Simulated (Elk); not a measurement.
# How CdTe absorbs and reflects light

Wanted: where CdTe starts to absorb, how strongly, and its refractive index. The cell comes from an older database entry, whose edges can differ from later determinations, mostly by under a per cent.

Method: DFT, LDA, all-electron APW+lo, Dirac cores, scalar-relativistic bands, independent-particle optical response without local fields, in Elk 11.2.3 (patched build).

The database entry behind the starting cell differs from later determinations by our own check (an axis about 1.1 % short against later determinations), so it need not match the best structure at ambient conditions.

## 1. Starting point

Symmetry: F-43m, No. 216, cubic system. Conventional cell: a = 6.410 Å, b = 6.410 Å, c = 6.410 Å, α = 90.00°, β = 90.00°, γ = 90.00°. Nearest to Te lie 4 Cd at 2.78 Å. Nearest to Cd lie 4 Te at 2.78 Å. Farther neighbours and most contacts between anions are not listed.

Structure file:

```cif
data_structure
_symmetry_space_group_name_H-M 'P 1'
_symmetry_Int_Tables_number 1
_cell_length_a 4.5326
_cell_length_b 4.5326
_cell_length_c 4.5326
_cell_angle_alpha 60.000
_cell_angle_beta 60.000
_cell_angle_gamma 60.000
_cell_volume 65.84
loop_
_atom_site_label
_atom_site_type_symbol
_atom_site_fract_x
_atom_site_fract_y
_atom_site_fract_z
_atom_site_occupancy
Te1 Te 0.75000 0.75000 0.75000 1
Cd2 Cd 0.00000 0.00000 0.00000 1
```

## 2. Ground state

First the ground state: is it a metal or has it a gap?

This step: DFT, LDA, all-electron APW+lo, Dirac cores, scalar-relativistic bands, ground state (Elk 11.2.3 (patched build)).

Contents of elk.in:

```
tasks
  0
  120

xctype
  3

nempty
  12

lorbcnd
  .true.

rgkmax
  7.0

swidth
  0.0018375

maxscl
  100

epsengy
  1e-05

sppath
  './'

avec
  0.000000000000 6.056572229426 6.056572229426
  6.056572229426 0.000000000000 6.056572229426
  6.056572229426 6.056572229426 0.000000000000

atoms
  2
  'Te.in'
  1
  0.750000000000 0.750000000000 0.750000000000   0.000 0.000 0.000
  'Cd.in'
  1
  0.000000000000 0.000000000000 0.000000000000   0.000 0.000 0.000

ngridk
  9 9 9
```

On the command line:

```
> OMP_NUM_THREADS=4 elk
```

Numbers of over 12 decimals in the logs are rounded to 6 here.

Output:

```text
┌─────────────────────────┐
│ Elk code version 11.2.3 │
└─────────────────────────┘

All units are atomic (Hartree, Bohr, etc.)

┌─────────────────────────────────────────────────┐
│ Ground-state run starting from atomic densities │
└─────────────────────────────────────────────────┘

Lattice vectors :
   0.000000000       6.056572229       6.056572229
   6.056572229       0.000000000       6.056572229
   6.056572229       6.056572229       0.000000000

Reciprocal lattice vectors :
 -0.5187080306      0.5187080306      0.5187080306
  0.5187080306     -0.5187080306      0.5187080306
  0.5187080306      0.5187080306     -0.5187080306

Unit cell volume      :    444.3351787
Brillouin zone volume :   0.5582502249

Muffin-tin inner radius fraction :   0.1000000000E-01

Nuclei treated as point charges

Species : 1 (Te)
 parameters loaded from : Te.in
 name : tellurium
 nuclear charge    :   -52.00000000
 electronic charge :    52.00000000
 atomic mass :    232600.5708
 muffin-tin radius :    2.597572705
 number of radial points in muffin-tin :    597
 inner part over the whole radius :   0.9994852896E-02
 number on inner part of muffin-tin    :    426
 approximate nuclear radius :   0.8944870508E-04
 number of mesh points to nuclear radius :    215
 atomic positions (lattice), magnetic fields (Cartesian) :
  1 :   0.00000000  0.00000000  0.00000000    0.00000000  0.00000000  0.00000000

Species : 2 (Cd)
 parameters loaded from : Cd.in
 name : cadmium
 nuclear charge    :   -48.00000000
 electronic charge :    48.00000000
 atomic mass :    204912.7176
 muffin-tin radius :    2.597572705
 number of radial points in muffin-tin :    597
 inner part over the whole radius :   0.9842268014E-02
 number on inner part of muffin-tin    :    425
 approximate nuclear radius :   0.8708852602E-04
 number of mesh points to nuclear radius :    214
 atomic positions (lattice), magnetic fields (Cartesian) :
  1 :   0.25000000  0.25000000  0.25000000    0.00000000  0.00000000  0.00000000

Total number of atoms per unit cell :    2
Total muffin-tin volume :    146.8323473
 ratio of muffin-tin to unit cell volume :   0.3304540228

Spin treatment :
 spin-unpolarised

Number of Bravais lattice symmetries :   48
Number of crystal symmetries         :   24
Crystal has no inversion symmetry
Complex Hermitian eigensolver will be used

k-point grid :      9     9     9
k-point offset :    0.000000000       0.000000000       0.000000000
k-point set is reduced with full crystal symmetry group
Total number of k-points :       55

Muffin-tin radius times maximum |G+k| :    7.000000000
 using average radius
Maximum |G+k| for APW functions       :    2.694823512
Maximum (1/2)|G+k|²                   :    3.631036880
Maximum |G| for potential and density :    12.00000000
Constant for pseudocharge density :    8
 order of it for each species :   15  15
 order of it for pair densities of each species (exact exchange by exxq0 0: 15) :   10  10
Radial integration step length :    1

G-vector grid sizes :     35    35    35
Number of G-vectors :    12939

Maximum angular momentum used for
 APW functions            :    8
 outer part of muffin-tin :    6
 inner part of muffin-tin :    2

Total nuclear charge    :   -100.0000000
Total core charge       :    66.00000000
Total valence charge    :    34.00000000
Total excess charge     :    0.000000000
Total electronic charge :    100.0000000

Effective Wigner radius, rₛ :    1.019860323

Number of empty states         :     24
Total number of valence states :     42
Total number of core states    :     66

Conduction state local-orbitals added automatically
Third-order local-orbitals added for an l without core states : F
Total number of local-orbitals :    130

Exchange-correlation functional :      3     0     0
 Perdew-Wang/Ceperley-Alder, Phys. Rev. B 45, 13244 (1992)
 gradient requirement :    0
 local density approximation (LDA)

Smearing type :    3
 Fermi-Dirac
Smearing width :   0.1837500000E-02
Effective electronic temperature (K) :    580.2366081

Mixing type :    3
 Broyden mixing, J. Phys. A: Math. Gen. 17, L317 (1984)

Kohn-Sham potential initialised from atomic data

┌──────────────────────────────┐
│ Self-consistent loop started │
└──────────────────────────────┘

┌─────────────────┐
│ Loop number : 1 │
└─────────────────┘

Energies :
 Fermi                       :     0.29059482475064E-01
 sum of occupied eigenvalues :     -7496.7711194488
 electron kinetic            :      13038.118428383
 core electron kinetic       :      12683.997038823
 Coulomb                     :     -25100.674453112
 Coulomb potential           :     -20105.372175777
 nuclear-nuclear             :     -1113.0162661752
 electron-nuclear            :     -27891.878244093
 Hartree                     :      3904.2200571561
 Madelung                    :     -15047.988365224
 xc potential                :     -429.51737205475
 exchange                    :     -310.49902016767
 correlation                 :     -9.574840
 electron entropic           :    -0.25992590893934E-07
 total energy                :     -12382.629885127

Density of states at Fermi energy :   0.7210325634E-03
 (states/Hartree/unit cell)

Estimated indirect band gap :   0.3358006986E-01
 from k-point 1 to k-point 1
Estimated direct band gap   :   0.3358006986E-01
 at k-point 1

Charges :
 core                        :    66.00000000
 valence                     :    34.00000000
 interstitial                :    3.238652837
 muffin-tins (core leakage)
  species : 1 (Te)
   atom 1                    :    50.19886442     (  0.4188491971E-03)
  species : 2 (Cd)
   atom 1                    :    46.56248274     (  0.2602349238E-03)
 total in muffin-tins        :    96.76134716
 total calculated charge     :    99.99920353
 total charge                :    100.0000000
 error                       :   0.7964702553E-03

┌─────────────────┐
│ Loop number : 2 │
└─────────────────┘

Energies :
 Fermi                       :     0.29923617786377E-01
 sum of occupied eigenvalues :     -7496.7237321061
 electron kinetic            :      13037.904443425
 core electron kinetic       :      12683.833584383
 Coulomb                     :     -25100.723846616
 Coulomb potential           :     -20105.351271726
 nuclear-nuclear             :     -1113.0162661752
 electron-nuclear            :     -27891.997488462
 Hartree                     :      3904.2899080215
 Madelung                    :     -15048.048210753
 xc potential                :     -429.27690380561
 exchange                    :     -310.50179018566
 correlation                 :     -9.574903
 electron entropic           :    -0.27237407641843E-07
 total energy                :     -12382.896096360

Density of states at Fermi energy :   0.7592613306E-03
 (states/Hartree/unit cell)

Estimated indirect band gap :   0.3338931407E-01
 from k-point 1 to k-point 1
Estimated direct band gap   :   0.3338931407E-01
 at k-point 1

Charges :
 core                        :    66.00000000
 valence                     :    34.00000000
 interstitial                :    3.238785409
 muffin-tins (core leakage)
  species : 1 (Te)
   atom 1                    :    50.19577895     (  0.4188766216E-03)
  species : 2 (Cd)
   atom 1                    :    46.56543564     (  0.2599338152E-03)
 total in muffin-tins        :    96.76121459
 total calculated charge     :    99.99920408
 total charge                :    100.0000000
 error                       :   0.7959152377E-03

RMS change in Kohn-Sham potential (target) :   0.9438067016E-01 (  0.1000000000E-05)
Absolute change in total energy (target)   :   0.2662112329     (  0.1000000000E-04)

[... 12 loops left out ...]

┌──────────────────┐
│ Loop number : 15 │
└──────────────────┘

Energies :
 Fermi                       :     0.125304
 sum of occupied eigenvalues :     -7488.9307824427
 electron kinetic            :      13040.399270759
 core electron kinetic       :      12684.604493486
 Coulomb                     :     -25102.532017752
 Coulomb potential           :     -20104.728723006
 nuclear-nuclear             :     -1113.0162661752
 electron-nuclear            :     -27896.233612351
 Hartree                     :      3906.7178607735
 Madelung                    :     -15050.167656250
 xc potential                :     -424.60133019640
 exchange                    :     -310.60063562885
 correlation                 :     -9.576966
 electron entropic           :    -0.40681292523688E-06
 total energy                :     -12382.310349001

Density of states at Fermi energy :   0.1591987078E-01
 (states/Hartree/unit cell)

Estimated indirect band gap :   0.2212032119E-01
 from k-point 1 to k-point 1
Estimated direct band gap   :   0.2212032119E-01
 at k-point 1

Charges :
 core                        :    66.00000000
 valence                     :    34.00000000
 interstitial                :    3.259527756
 muffin-tins (core leakage)
  species : 1 (Te)
   atom 1                    :    50.04833838     (  0.4113365663E-03)
  species : 2 (Cd)
   atom 1                    :    46.69213386     (  0.2474913355E-03)
 total in muffin-tins        :    96.74047224
 total calculated charge     :    99.99924085
 total charge                :    100.0000000
 error                       :   0.7591523814E-03

RMS change in Kohn-Sham potential (target) :   0.3486825674E-07 (  0.1000000000E-05)
Absolute change in total energy (target)   :   0.9348734238E-05 (  0.1000000000E-04)

Convergence targets achieved

┌──────────────────┐
│ Loop number : 16 │
└──────────────────┘

Energies :
 Fermi                       :     0.125304
 sum of occupied eigenvalues :     -7488.9307846818
 electron kinetic            :      13040.399267972
 core electron kinetic       :      12684.604491323
 Coulomb                     :     -25102.532017129
 Coulomb potential           :     -20104.728722360
 nuclear-nuclear             :     -1113.0162661752
 electron-nuclear            :     -27896.233611797
 Hartree                     :      3906.7178608434
 Madelung                    :     -15050.167655949
 xc potential                :     -424.60133029396
 exchange                    :     -310.60063563017
 correlation                 :     -9.576966
 electron entropic           :    -0.40681358034158E-06
 total energy                :     -12382.310351166

Density of states at Fermi energy :   0.1591990033E-01
 (states/Hartree/unit cell)

Estimated indirect band gap :   0.2212031426E-01
 from k-point 1 to k-point 1
Estimated direct band gap   :   0.2212031426E-01
 at k-point 1

Charges :
 core                        :    66.00000000
 valence                     :    34.00000000
 interstitial                :    3.259527800
 muffin-tins (core leakage)
  species : 1 (Te)
   atom 1                    :    50.04833832     (  0.4113365475E-03)
  species : 2 (Cd)
   atom 1                    :    46.69213388     (  0.2474913388E-03)
 total in muffin-tins        :    96.74047220
 total calculated charge     :    99.99924085
 total charge                :    100.0000000
 error                       :   0.7591523577E-03

┌──────────────────────────────┐
│ Self-consistent loop stopped │
└──────────────────────────────┘

Warning : core states of species 1 leak from the muffin-tin :   0.4113365475E-03

Warning : core states of species 2 leak from the muffin-tin :   0.2474913388E-03

Wrote STATE.OUT
```

The job ended after 13 s (4 threads of Arm Neoverse V1, shared host; peak memory 0.09 GiB; 46 s of CPU time).

Read-outs, printed or worked out from the files:

- total energy: -12382 Ha
- Fermi energy: 3.410 eV
- DOS at the Fermi level: 5.85e-4 states/eV/cell
- gap on the k-mesh: 0.6019 eV
- direct gap on the mesh: 0.6019 eV

There is a gap, 0.60 eV on this mesh (points off the mesh can give less), so no carriers' term is needed.

## 3. Independent particles

With the density converged, the vertical transitions are summed over the zone.

This step: DFT, LDA, all-electron APW+lo, Dirac cores, scalar-relativistic bands, independent-particle optical response without local fields (Elk 11.2.3 (patched build)).

elk.in, as its differences from that of step 2:

```diff
@@ -1,4 +1,6 @@
 tasks
-  0
-  120
+  121
+
+optcomp
+  1 1
 
@@ -17,9 +19,7 @@
 swidth
-  0.0018375
+  0.0055124
 
-maxscl
-  100
-
-epsengy
-  1e-05
+wplot
+  400 100 0
+  0.0 0.58799
```

On the command line:

```
> OMP_NUM_THREADS=4 elk
```

Output:

```text
┌─────────────────────────────────┐
│ Elk code version 11.2.3 started │
└─────────────────────────────────┘

┌────────────────────┐
│ Current task : 121 │
└────────────────────┘
Info(checkmt): changed muffin-tin radius of species 1 (Te) from   2.6000 to   2.5976
Info(checkmt): changed muffin-tin radius of species 2 (Cd) from   2.6000 to   2.5976

Info(findsymcrys): atomic basis shift (lattice) :
  0.2500000000      0.2500000000      0.2500000000
See GEOMETRY.OUT for new atomic positions

Info(dielectric):
 dielectric tensor written to EPSILON_ij.OUT
 optical conductivity written to SIGMA_ij.OUT
 for components
  i = 1, j = 1

┌──────────────────┐
│ Elk code stopped │
└──────────────────┘
```

Run time: 1.3 s. Hardware: 4 threads; peak memory 0.04 GiB.

Read-outs, printed or worked out from the files:

| Property | Result |
| --- | --- |
| electronic dielectric constant ε∞, mean over x, y and z (by symmetry where fewer were run) | 12.28 |

The Im ε, E ∥ x has structure finer than the step of the table below, so its rows give means over 0.5 eV, whole bins alone (the curve runs from 0 to 16.0 eV). Peaks (eV: height): 0.60: 6.22, 1.56: 4.71, 3.28: 9.11, 4.24: 16.2, 5.00: 11.4.

Sum at mesh points, not converged in k; values under the direct gap are tails of Lorentzian lines. Table of Im ε, E ∥ x by photon energy; means over each step:

```csv
photon energy (eV),"Im ε, E ∥ x"
0.5,3.60
1.0,1.53
1.5,3.13
2.0,4.08
2.5,6.88
3.0,7.91
3.5,7.48
4.0,10.7
4.5,12.4
5.0,10.6
5.5,8.03
6.0,6.99
6.5,5.54
7.0,3.84
7.5,3.02
8.0,2.12
8.5,1.64
9.0,1.54
9.5,1.24
10.0,1.11
10.5,0.966
11.0,0.990
11.5,0.892
12.0,0.611
12.5,0.721
13.0,0.803
13.5,0.714
14.0,0.628
14.5,0.552
15.0,0.466
15.5,0.435
```

The reflectivity at normal incidence, E ∥ x has structure finer than the step of the table below, so its rows give means over 0.5 eV, whole bins alone (the curve runs from 0 to 16.0 eV). Peaks (eV: height): 0.52: 34.0, 2.20: 35.0, 4.44: 46.9, 5.44: 48.8, 6.88: 51.9, 7.60: 53.2, 11.72: 33.9.

Sum at mesh points, not converged in k. The reflectivity at normal incidence, E ∥ x by photon energy; means over each step:

```csv
photon energy (eV),"reflectivity at normal incidence, E ∥ x (%)"
0.5,31.5
1.0,25.6
1.5,29.6
2.0,31.7
2.5,32.1
3.0,33.3
3.5,31.3
4.0,37.7
4.5,44.2
5.0,42.5
5.5,45.5
6.0,44.0
6.5,47.6
7.0,49.5
7.5,50.9
8.0,49.8
8.5,46.7
9.0,41.0
9.5,40.6
10.0,37.4
10.5,31.3
11.0,26.7
11.5,30.5
12.0,25.7
12.5,16.3
13.0,16.5
13.5,17.6
14.0,16.8
14.5,15.8
15.0,13.2
15.5,10.0
```

The loss function −Im 1/ε at q → 0, E ∥ x has structure finer than the step of the table below, so its rows give means over 0.5 eV, whole bins alone (the curve runs from 0 to 16.0 eV). Peaks (eV: height): 12.12: 1.71, 14.92: 1.95.

Sum at mesh points, not converged in k; values under the direct gap are tails of Lorentzian lines. Loss function −Im 1/ε at q → 0, E ∥ x against energy loss; means over each step:

energy loss (eV), loss function −Im 1/ε at q → 0, E ∥ x and a bar:
```
      0.5       0.03 
      1.0       0.02 
      1.5       0.03 
      2.0       0.03 
      2.5       0.05 #
      3.0       0.06 #
      3.5       0.07 #
      4.0       0.05 
      4.5       0.08 #
      5.0       0.09 #
      5.5       0.12 ##
      6.0       0.13 ##
      6.5       0.14 ##
      7.0       0.17 ##
      7.5       0.19 ###
      8.0       0.24 ####
      8.5       0.32 #####
      9.0       0.41 ######
      9.5       0.50 ########
     10.0       0.61 #########
     10.5       0.82 #############
     11.0       0.90 ##############
     11.5       0.92 ##############
     12.0       1.49 #######################
     12.5       1.38 ######################
     13.0       1.24 ###################
     13.5       1.40 ######################
     14.0       1.59 #########################
     14.5       1.77 ############################
     15.0       1.90 ##############################
     15.5       1.72 ###########################
```

At chosen wavelengths:

```csv
wavelength (nm),n,k,R (%),1/α
1064,3.18,0.178,27.4,475 nm
800,3.37,0.682,31.1,93 nm
633,3.45,0.408,30.9,124 nm
532,3.35,1.078,33.3,39 nm
365,2.76,1.414,31.6,21 nm
248,2.47,2.305,43.1,8.6 nm
193,1.29,2.127,47.3,7.2 nm
```

Below the direct gap, k and the depth come from the tails of the Lorentzian lines, not from transitions.

Rows near the edge hang on the gap, which this functional as a rule makes too small, and phonon-assisted absorption is left out.

## 4. Results

| Property | Result |
| --- | --- |
| electronic dielectric constant ε∞, mean over x, y and z (by symmetry where fewer were run) (independent particles) | 12.3 |

What this shows: At this level (LDA, independent particles) CdTe has ε∞ = 12.3 and n = 2.82 at 1550 nm. On the mesh the gap is 0.60 eV and the least direct gap 0.60 eV. Excitons and phonon-assisted transitions are missing, and so are local fields; LDA gaps are as a rule too small, which pulls the onset down and ε∞ up. Spin-orbit coupling is left out although heavy atoms are present. The sum runs over mesh points 0.19 Å⁻¹ apart with no interpolation, so peaks are partly noise of the mesh; over so small a direct gap single mesh points weigh heavily, so ε∞, n and their changes from run to run can be far off.

[Machine, clock and banner lines and Python warnings are left out of the logs.]

[Logs are printed without paths, hosts, clocks, repeated set-up lines and the standing remarks that a program may print on its own settings, such as how far it seeks lower states.]

[Hosts, paths, dates, database ids (printed as entryN), source tags and the programs' standing remarks are cut or masked in the printed files.]
